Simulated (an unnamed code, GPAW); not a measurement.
# Optical response of a layer of SiO (model structure), part 2 of 2

Wanted: the polarisability per area and the absorbance of a SiO (model structure) sheet. The structure is a model built here, which may or may not match a known phase. The cell is first relaxed with the unnamed code.

GPAW 26.7.0; DFT, revPBE, plane-wave PAW (GPAW data sets), scalar-relativistic, RPA, optical limit.

So far: The starting structure; Relaxation.

**3. Ground state**

First the ground state: is it a metal or has it a gap?

This step: DFT, revPBE, plane-wave PAW (GPAW data sets), scalar-relativistic, ground state (GPAW 26.7.0).

The cell differs from the one that the last finished run ended in (c 28.416 → 18.632 Å).

The input, gs.py:

```python
from ase import Atoms
from ase.dft.bandgap import bandgap
from gpaw import GPAW, PW, FermiDirac

atoms = Atoms(['Si', 'Si', 'O', 'O'],
              cell=[[4.565855849500, 0.000000000000, 0.000000000000],
                    [0.000000000000, 2.706217736400, 0.000000000000],
                    [0.000000000000, 0.000000000000, 18.631751570000]],
              scaled_positions=[[0.030721203100, 1.000000000000, 0.555944671500],
                                [0.530721203100, 0.500000000000, 0.444055328500],
                                [0.245565796900, 0.500000000000, 0.514331538300],
                                [0.745565796900, 0.000000000000, 0.485668461700]],
              pbc=[True, True, False])
atoms.calc = GPAW(mode=PW(400), xc='revPBE', kpts={'size': (5, 8, 1), 'gamma': True},
                  occupations=FermiDirac(0.05), maxiter=150, txt='gs.txt')
print('energy (eV)', atoms.get_potential_energy())
print('Fermi level (eV)', atoms.calc.get_fermi_level())
print('valence electrons', atoms.calc.get_number_of_electrons())
print('gap (eV)', bandgap(atoms.calc, output=None)[0])
print('direct gap (eV)', bandgap(atoms.calc, direct=True, output=None)[0])
atoms.calc.write('gs.gpw')
```

On the command line:

```console
$ OMP_NUM_THREADS=1 python gs.py
```

Numbers of over 12 decimals in the logs are rounded to 6 here.

The log of the run:

```text
__  _  _
 | _ |_)|_||  |
 |__||  | ||/\| - 26.7.0

Versions:
  Python: 3.12.14
  ASE:    3.29.0
  Numpy:  2.5.5
  Scipy:  1.18.1
  Libxc:  7.0.0

Input parameters:
  mode=PW(ecut=400.0),
  kpts=MonkhorstPack(size=(5, 8, 1), gamma=True),
  maxiter=150,
  occupations=Occupations(name='fermi-dirac', width=0.05, fixmagmom=False),
  xc=XC(name='revPBE')

Diagonalizing LCAO Hamiltonian
Converting LCAO to pw mode
   .----------.
  /|          |
 * |          |
 | |          |
 | |          |
 | |          |
 | |          |
 | |          |
 | |          |
 | |          |
 | |          |
 | |          |
 Si| O        |
 | |          |
 | |    SO    |
 | |          |
 | |          |
 | |          |
 | |          |
 | |          |
 | |          |
 | |          |
 | |          |
 | .----------.
 |/          /
 *----------*

Atoms  # Å, Bohr magnetons
|   | symbol |        x |        y |         z |    initial magnetic moments |
| 0 |     Si | 0.140269 | 2.706218 | 10.358223 | ( 0.0000,  0.0000,  0.0000) |
| 1 |     Si | 2.423197 | 1.353109 |  8.273529 | ( 0.0000,  0.0000,  0.0000) |
| 2 |      O | 1.121218 | 1.353109 |  9.582897 | ( 0.0000,  0.0000,  0.0000) |
| 3 |      O | 3.404146 | 0.000000 |  9.048854 | ( 0.0000,  0.0000,  0.0000) |

Unit cell  # Å
| periodic |        x |        y |         z |   lengths |    angles |
|      yes | 4.565856 | 0.000000 |  0.000000 |  4.565856 | 90.000000 |
|      yes | 0.000000 | 2.706218 |  0.000000 |  2.706218 | 90.000000 |
|       no | 0.000000 | 0.000000 | 18.631752 | 18.631752 | 90.000000 |

Number of symmetries: 2
Symmetry operations  # r_c * U_cc + t_c -> r_c
|   | kind |            matrix            |
| 0 |  E   |  1, 0, 0,  0, 1, 0,  0, 0, 1 |
| 1 |  σ   |  1, 0, 0,  0,-1, 0,  0, 0, 1 |

BZ-sampling:
  Number of BZ points: 40
  Number of IBZ points: 15

  Monkhorst-Pack size: [5, 8, 1]
  Monkhorst-Pack shift: [0.0, 0.0625, 0.0]

K-points  # in reciprocal-cell coordinates
|     |                                coordinates |     weight |
|   0 | (  0.00000000,   0.00000000,   0.00000000) | 0.02500000 |
|   1 | (  0.00000000,   0.12500000,   0.00000000) | 0.05000000 |
|   2 | (  0.00000000,   0.25000000,   0.00000000) | 0.05000000 |
|   3 | (  0.00000000,   0.37500000,   0.00000000) | 0.05000000 |
|   4 | (  0.00000000,   0.50000000,   0.00000000) | 0.02500000 |
|   5 | (  0.20000000,   0.00000000,   0.00000000) | 0.05000000 |
|   6 | (  0.20000000,   0.12500000,   0.00000000) | 0.10000000 |
|   7 | (  0.20000000,   0.25000000,   0.00000000) | 0.10000000 |
|   8 | (  0.20000000,   0.37500000,   0.00000000) | 0.10000000 |
|   9 | (  0.20000000,   0.50000000,   0.00000000) | 0.05000000 |
| ... |                                            |            |
|  14 | (  0.40000000,   0.50000000,   0.00000000) | 0.05000000 |

Plane wave coefficients: 4227
Cutoff: 400.0 eV

Spin-components: 1 (collinear spins)
Bands:           16
Projectors:      20
Spin-degeneracy: 2
Datatype:        complex128

Parallelization:
  kpt:    1
  domain: 1
  band:   1

Density:
  Valence electrons: 20.0
  Components: 1
  Grid points: [24 14 90]
  Charge: 0.0  # |e|

Potential:
  Grid points: [24 14 90]

species:
  Si:
    name:    Silicon
    id:
    Z:       14.0
    valence: 4
    core:    10
    charge:  0.0  # [|e|]
    compensation charges:
      type: gauss
      rc: 0.33  # [Å]
      lmax: 2
    cutoffs:
      filter: 1.86  # [Å]
      core: 2.06  # [Å]
    projectors
    | kind |    occ | energy [eV] | rcut [Å] |
    |   3s |  2.000 |     -10.782 |    1.058 |
    |   3p |  2.000 |      -4.060 |    1.058 |
    |    s |        |      16.430 |    1.058 |
    |    p |        |      23.151 |    1.058 |
    |    d |        |       0.000 |    1.058 |

    Using partial waves for Si as LCAO basis

  O:
    name:    Oxygen
    id:
    Z:       8.0
    valence: 6
    core:    2
    charge:  0.0  # [|e|]
    compensation charges:
      type: gauss
      rc: 0.21  # [Å]
      lmax: 2
    cutoffs:
      filter: 1.17  # [Å]
      core: 0.83  # [Å]
    projectors
    | kind |    occ | energy [eV] | rcut [Å] |
    |   2s |  2.000 |     -23.998 |    0.688 |
    |   2p |  4.000 |      -8.969 |    0.598 |
    |    s |        |       3.214 |    0.688 |
    |    p |        |      18.243 |    0.598 |
    |    d |        |       0.000 |    0.619 |

    Using partial waves for O as LCAO basis

Reference energy: -19862.572178  # eV

eigensolver:
  PPCG
  Converge bands: occupied
  niter=2

density mixing:
  MSR1-Mixer
  Pratt-step length: 0.05
  Maximum mixing coefficient: 0.75
  Old densities: 10
  SVD Regularization: 0.005
  Good broyden scale: 1.0
  Trust region scale: 1.0
  Backstep threshold: 4.0
  History deletion threshold: 6.0
  Fourier metric: weight=20.0, sigma=0.015

occupation numbers:
  Fermi-Dirac:
    width: 0.0500  # eV

poisson solver:
  ecut: 3200.0  # eV

xc functional:
  name: revPBE with 2 nearest neighbor stencil

convergence criteria:
- Maximum [total energy] change in last 3 cyles: 0.0005 eV / valence electron
- Maximum integral of absolute [dens]ity change: 0.0001 electrons / valence electron
- Maximum integral of absolute [eigenst]ate change: 4e-08 eV^2 / valence electron
maximum number of iterations: 150

SCF iterations
|iter     |      energy | eigst |  dens |
|iter:   1||  -22.931660 | -0.13 |       |
|iter:   2||  -22.563744 | -1.92 | -0.82 |
|iter:   3||  -21.541952 | -1.30 | -0.86 |
|iter:   4||  -21.542423 | -2.86 | -1.33 |
|iter:   5||  -21.544852c| -2.98 | -1.71 |
|iter:   6||  -21.545501c| -4.50 | -2.48 |
|iter:   7||  -21.545596c| -5.57 | -3.00 |
|iter:   8||  -21.545602c| -6.72 | -3.61 |
|iter:   9||  -21.545602c| -8.19c| -4.47c|

Converged in 9 steps
Energy contributions relative to reference atoms: (reference = -19862.572178)

Energy contributions:
  Kinetic:           6.197302
  Coulomb:          -3.304866
  Zero:             -0.215329
  External:          0.000000
  Xc:              -24.222708
  Entropy:          -0.000000
  Spinorbit:         0.000000
  ----------------------------
  Free energy:     -21.545602
  Extrapolated:    -21.545602

dipole moment: (-8.541549, -13.576280, -0.000021)  # |e|*Ang

Fermi level: -2.043
Eigenvalues  # (at kpt = [0.000, 0.000, 0.000])
| band index |      eig [eV] | occ [0-2] |
|          0 |       -24.912 |     2.000 |
|        ... |               |           |
|          2 |       -13.937 |     2.000 |
|          3 |        -9.940 |     2.000 |
|          4 |        -9.223 |     2.000 |
|          5 |        -8.017 |     2.000 |
|          6 |        -7.240 |     2.000 |
|          7 |        -6.956 |     2.000 |
|          8 |        -5.984 |     2.000 |
|          9 |        -3.791 |     2.000 |
|         10 |        -0.064 |     0.000 |
|         11 |         0.846 |     0.000 |
|         12 |         2.171 |     0.000 |
|         13 |         2.205 |     0.000 |
|         14 |         2.383 |     0.000 |
|         15 |         3.286 |     0.000 |

Gap: 1.506 eV
Transition (v -> c):
  (s=0, k=4, n=9, [0.00, 0.50, 0.00]) -> (s=0, k=4, n=10, [0.00, 0.50, 0.00])
No difference between direct/indirect transitions
vacuum-level: 2.648  # V

--- standard output ---
energy (eV) -21.545602
Fermi level (eV) -2.042665
valence electrons 20.0
gap (eV) 1.505539
direct gap (eV) 1.505539
```

Numbers from this step:

```
energy                 : -21.55 eV
Fermi energy           : -2.043 eV
gap on the k-mesh      : 1.506 eV
direct gap on the mesh : 1.506 eV
electrons              : 20
```

There is a gap, 1.51 eV on this mesh (points off the mesh can give less), so no carriers' term is needed.

**4. Bands for the response**

The response needs many more empty bands than the density does.

This step: DFT, revPBE, plane-wave PAW (GPAW data sets), scalar-relativistic, bands at fixed density (GPAW 26.7.0).

The input, nscf.py:

```python
from ase.dft.bandgap import bandgap
from gpaw import GPAW, FermiDirac

calc = GPAW('gs.gpw').fixed_density(kpts={'size': (14, 24, 1), 'gamma': True}, nbands=58, convergence={'bands': 52},
                                    occupations=FermiDirac(0.001), txt='nscf.txt')
print('gap (eV)', bandgap(calc, output=None)[0])
print('direct gap (eV)', bandgap(calc, direct=True, output=None)[0])
print('top band over the Fermi level (eV)', min(calc.get_eigenvalues(kpt=k)[51] for k in range(len(calc.get_ibz_k_points()))) - calc.get_fermi_level())
calc.write('full.gpw', mode='all')
```

On the command line:

```console
$ OMP_NUM_THREADS=1 python nscf.py
```

The log of the run:

```text
Diagonalizing LCAO Hamiltonian
Converting LCAO to pw mode
convergence criteria:
- Maximum integral of absolute [eigenst]ate change: 4e-08 eV^2 / valence electron
maximum number of iterations: 150

SCF iterations
|iter     |      energy | eigst |  dens |
|iter:   1||             | +3.57 |       |
|iter:   2||             | +2.24 |       |
|iter:   3||             | +1.20 |       |
|iter:   4||             | -0.06 |       |
|iter:   5||             | -1.15 |       |
|iter:   6||             | -2.05 |       |
|iter:   7||             | -2.84 |       |
|iter:   8||             | -3.63 |       |
|iter:   9||             | -4.38 |       |
|iter:  10||             | -5.14 |       |
|iter:  11||             | -5.83 |       |
|iter:  12||             | -6.53 |       |
|iter:  13||             | -7.03 |       |
|iter:  14||             | -7.51c|       |
SCF steps: 14
  __  _  _
 | _ |_)|_||  |
 |__||  | ||/\| - 26.7.0

Versions:
  Python: 3.12.14
  ASE:    3.29.0
  Numpy:  2.5.5
  Scipy:  1.18.1
  Libxc:  7.0.0

Input parameters:
  mode=PW(ecut=400.0),
  convergence={'bands': 52},
  gpts=array([24, 14, 90]),
  kpts=MonkhorstPack(size=(14, 24, 1), gamma=True),
  maxiter=150,
  nbands=58,
  occupations=Occupations(name='fermi-dirac', width=0.001, fixmagmom=False),
  parallel={},
  xc=XC(name='revPBE')

--- standard output ---
gap (eV) 1.409370
direct gap (eV) 1.409370
top band over the Fermi level (eV) 17.793938
```

This step gave:

```
gap on the k-mesh      : 1.409 eV
direct gap on the mesh : 1.409 eV
```

**5. Dielectric function, RPA**

Transitions between filled and empty bands, summed over the zone, give the optical response, so mesh, band count and broadening shape it.

The induced potential is part of this response.

This step: DFT, revPBE, plane-wave PAW (GPAW data sets), scalar-relativistic, RPA, optical limit (GPAW 26.7.0).

The input, df.py:

```python
from gpaw.response.df import DielectricFunction

df = DielectricFunction('full.gpw', frequencies={'type': 'nonlinear', 'domega0': 0.03, 'omega2': 8},
                        ecut=30,
                        eta=0.1,
                        nbands=52,
                        truncation='2D',
                        txt='df.txt')
for direction in ['x', 'y', 'z']:
    df.get_polarizability(xc='RPA', direction=direction, filename=f'df_{direction}.csv')
```

On the command line:

```console
$ OMP_NUM_THREADS=1 python df.py
```

The log of the run:

```text
Using integrator: PointIntegrator
NonLinearFrequencyDescriptor(from 0.000 to 43.870 eV, 448 points)
Nonperiodic BCs:  [False False  True]
Using integrator: PointIntegrator
NonLinearFrequencyDescriptor(from 0.000 to 43.870 eV, 448 points)
Nonperiodic BCs:  [False False  True]

Calculating chi0 body with:
    Ground state adapter containing:
    Number of spins: 1
    Number of kpoints: 336
    Number of irreducible kpoints: 104
    Number of completely occupied states: 10
    Number of partially occupied states: 10

    Linear response parametrization:
    q_c: [0.0, 0.0, 0.0]
    Number of frequency points: 448
    Planewave cutoff: 30.0
    Number of bands: 52
    Number of planewaves: 91
    Broadening (eta): 0.1

Integrating chi0 body.

Symmetries of q_c:
    Direct symmetries (Uq -> q): 2
    Indirect symmetries (TUq -> q): 2
In total 4 allowed symmetries.

104 groups of equivalent kpoints. 69.047619% reduction.

Integral kind: spectral function

Calculating chi0 optical extensions with:
    Ground state adapter containing:
    Number of spins: 1
    Number of kpoints: 336
    Number of irreducible kpoints: 104
    Number of completely occupied states: 10
    Number of partially occupied states: 10

    Linear response parametrization:
    Number of frequency points: 448
    Planewave cutoff: 30.0
    Number of bands: 52
    Number of planewaves: 91
    Broadening (eta): 0.1
Integrating chi0 head and wings.

Symmetries of q_c:
    Direct symmetries (Uq -> q): 2
    Indirect symmetries (TUq -> q): 2
In total 4 allowed symmetries.

104 groups of equivalent kpoints. 69.047619% reduction.

Integral kind: spectral function wings
```

Numbers from this step:

```
static polarisability along x : 1.688 Å
strongest absorbance peak     : 9.453 eV
peak absorbance               : 8.330 %
```

Some rows of df_x.csv (energy; Re and Im without local fields; Re and Im with them):

```text
0.000000, 2.024211, 0.000000, 1.688444, 0.000000
0.460735, 2.073853, 0.023109, 1.730711, 0.019732
0.943989, 2.283207, 0.075908, 1.910876, 0.065870
1.451455, 3.072653, 0.825089, 2.605119, 0.733932
1.984998, 1.143570, 1.609172, 0.834458, 1.450838
2.546682, 1.521444, 1.281182, 1.102862, 1.125937
3.138794, 1.744758, 0.342017, 1.189721, 0.257412
3.763875, 2.548615, 1.611208, 1.577780, 0.744649
4.424758, 0.911784, 2.456022, 0.995869, 1.344989
5.124608, 0.512723, 1.359896, 0.785104, 0.924731
5.866977, -0.359505, 1.573871, 0.803118, 1.473518
6.655862, 0.056567, 0.736428, 0.173155, 1.105060
7.495775, 0.756373, 0.826067, 0.689790, 0.734780
8.391833, -0.056798, 1.151781, 0.264855, 1.152515
9.349861, -0.181750, 1.465590, 0.344876, 1.478749
10.376517, -0.260974, 0.835564, -0.282195, 0.938679
11.479449, 0.065322, 0.855973, 0.029847, 0.832117
12.667487, -0.109211, 0.660971, -0.105482, 0.636248
13.950874, -0.135695, 0.657340, -0.101493, 0.616168
15.341572, -0.441666, 0.641535, -0.343004, 0.649088
16.853625, -0.464977, 0.584397, -0.379486, 0.615719
```

The absorbance of the free sheet has structure finer than the step of the table below, so its rows give means over 0.5 eV, whole bins alone (the curve runs from 0 to 17.7 eV). Peaks (eV: height): E ∥ x 4.38: 3.85, 6.39: 5.67, 7.91: 6.00, 9.48: 8.31, 11.63: 6.28, 13.43: 6.78, 14.40: 7.68; E ∥ y 2.62: 12.2, 3.68: 5.71, 4.38: 5.03, 7.73: 6.67, 9.15: 8.21, 12.42: 9.01.

Values under the direct gap are tails of Lorentzian lines. Absorbance of the free sheet against photon energy; means over each step:

```csv
photon energy (eV),E ∥ x (%),E ∥ y (%)
0.5,0.00810,0.0366
1.0,0.0603,0.262
1.5,0.840,3.33
2.0,1.67,8.41
2.5,1.37,10.6
3.0,0.712,6.70
3.5,1.31,4.64
4.0,2.46,2.26
4.5,3.41,3.10
5.0,3.38,2.10
5.5,4.19,1.94
6.0,5.19,2.12
6.5,4.96,1.81
7.0,3.78,1.71
7.5,3.68,4.44
8.0,5.64,5.55
8.5,5.42,4.48
9.0,5.83,7.09
9.5,7.94,7.17
10.0,6.78,5.32
10.5,5.34,5.03
11.0,4.88,5.20
11.5,5.80,7.00
12.0,5.86,7.97
12.5,5.16,8.53
13.0,5.49,7.35
13.5,6.40,6.44
14.0,5.56,5.01
14.5,7.34,5.30
15.0,6.65,4.72
15.5,6.04,4.69
16.0,5.86,4.80
16.5,5.93,4.81
17.0,6.11,4.36
```

The Im polarisability per area has structure finer than the step of the table below, so its rows give means over 0.5 eV, whole bins alone (the curve runs from 0 to 17.7 eV). Peaks (eV: height): E ∥ x 1.88: 1.93, 2.55: 1.13, 4.38: 1.44, 6.07: 1.52, 7.91: 1.27, 9.42: 1.51, 14.40: 0.909; E ∥ y 1.91: 8.24, 2.62: 8.36, 4.38: 1.90, 9.15: 1.54; E ∥ z 7.50: 0.229, 8.89: 0.303, 11.03: 0.296, 12.67: 0.304, 14.96: 0.461.

Values under the direct gap are tails of Lorentzian lines. Table of Im polarisability per area by photon energy; means over each step:

```csv
photon energy (eV),E ∥ x (Å),E ∥ y (Å),E ∥ z (Å)
0.5,0.0229,0.104,4.2e-4
1.0,0.0890,0.389,0.00106
1.5,0.850,3.49,0.00434
2.0,1.36,7.24,0.0104
2.5,0.870,7.47,0.0225
3.0,0.381,3.82,0.0353
3.5,0.596,2.18,0.0330
4.0,0.988,0.925,0.0180
4.5,1.23,1.14,0.0301
5.0,1.10,0.675,0.0723
5.5,1.25,0.562,0.0581
6.0,1.43,0.568,0.0733
6.5,1.27,0.447,0.107
7.0,0.885,0.390,0.163
7.5,0.799,0.974,0.186
8.0,1.17,1.16,0.150
8.5,1.06,0.866,0.178
9.0,1.08,1.33,0.279
9.5,1.43,1.28,0.202
10.0,1.15,0.884,0.133
10.5,0.845,0.793,0.184
11.0,0.733,0.784,0.269
11.5,0.842,1.03,0.238
12.0,0.816,1.14,0.272
12.5,0.685,1.17,0.295
13.0,0.702,0.961,0.274
13.5,0.797,0.804,0.257
14.0,0.660,0.592,0.236
14.5,0.859,0.608,0.282
15.0,0.747,0.520,0.449
15.5,0.653,0.498,0.427
16.0,0.611,0.496,0.411
16.5,0.601,0.482,0.360
17.0,0.602,0.422,0.304
```

The Re polarisability per area by photon energy:

```csv
photon energy (eV),E ∥ x (Å),E ∥ y (Å),E ∥ z (Å)
0.0,1.69,4.49,0.320
0.5,1.74,4.72,0.321
1.0,1.95,5.66,0.325
1.5,2.53,8.43,0.332
2.0,0.825,3.36,0.338
2.5,1.26,0.960,0.348
3.0,0.960,-2.26,0.325
3.5,1.31,-0.998,0.326
4.0,1.47,-1.24,0.346
4.5,0.976,-1.31,0.379
5.0,0.766,-0.463,0.357
5.5,0.945,-0.0255,0.365
6.0,0.662,-0.0861,0.411
6.5,0.145,0.0742,0.407
7.0,0.167,0.520,0.392
7.5,0.694,1.07,0.341
8.0,0.376,0.0999,0.377
8.5,0.231,0.436,0.380
9.0,0.546,0.511,0.323
9.5,0.0835,-0.172,0.235
10.0,-0.340,-0.221,0.311
10.5,-0.264,-0.0546,0.376
11.0,-0.115,0.00306,0.341
11.5,0.0219,0.184,0.316
12.0,-0.121,-0.103,0.328
12.5,-0.179,-0.327,0.294
13.0,-0.0308,-0.510,0.250
13.5,-0.160,-0.633,0.295
14.0,-0.0762,-0.453,0.268
14.5,-0.192,-0.481,0.406
15.0,-0.299,-0.433,0.306
15.5,-0.318,-0.375,0.194
16.0,-0.300,-0.397,0.161
16.5,-0.343,-0.468,0.122
17.0,-0.410,-0.391,0.113
17.5,-0.503,-0.483,0.220
```

**6. Results**

| Item | Value |
| --- | --- |
| static polarisability along x | 1.69 Å |
| strongest absorbance peak | 9.45 eV |
| peak absorbance | 8.33 % |

In words: At this level (revPBE, RPA) the SiO sheet has a static in-plane polarisability of 1.69 Å and absorbs 1.0 % of green light at normal incidence (E ∥ x). In the base run the highest peak of the absorbance is 8.3 % of normally incident light, at 9.45 eV (E ∥ x, up to 18 eV). On the mesh the gap is 1.41 eV and the least direct gap 1.41 eV. Excitons and phonon-assisted transitions are missing; revPBE gaps are as a rule too small, which pulls the onset down and the polarisability up. The sum runs over mesh points, so small or evenly spaced maxima can still be ripples of the mesh. The curves end at 18 eV, about where the summed bands run out. GPAW gives the polarisability directly, with the Coulomb interaction cut off across the sheet. In this version of GPAW the matrix elements of the optical limit are incomplete, which can lower ε − 1 by up to a tenth where first-row anions or d states rule, and shift it by more in d metals.

[Machine, clock and banner lines and Python warnings are left out of the logs.]

[Logs are printed without paths, hosts, clocks, repeated set-up lines and the standing remarks that a program may print on its own settings, such as how far it seeks lower states.]

[Hosts, paths, dates, database ids (printed as entryN), source tags and the programs' standing remarks are cut or masked in the printed files.]
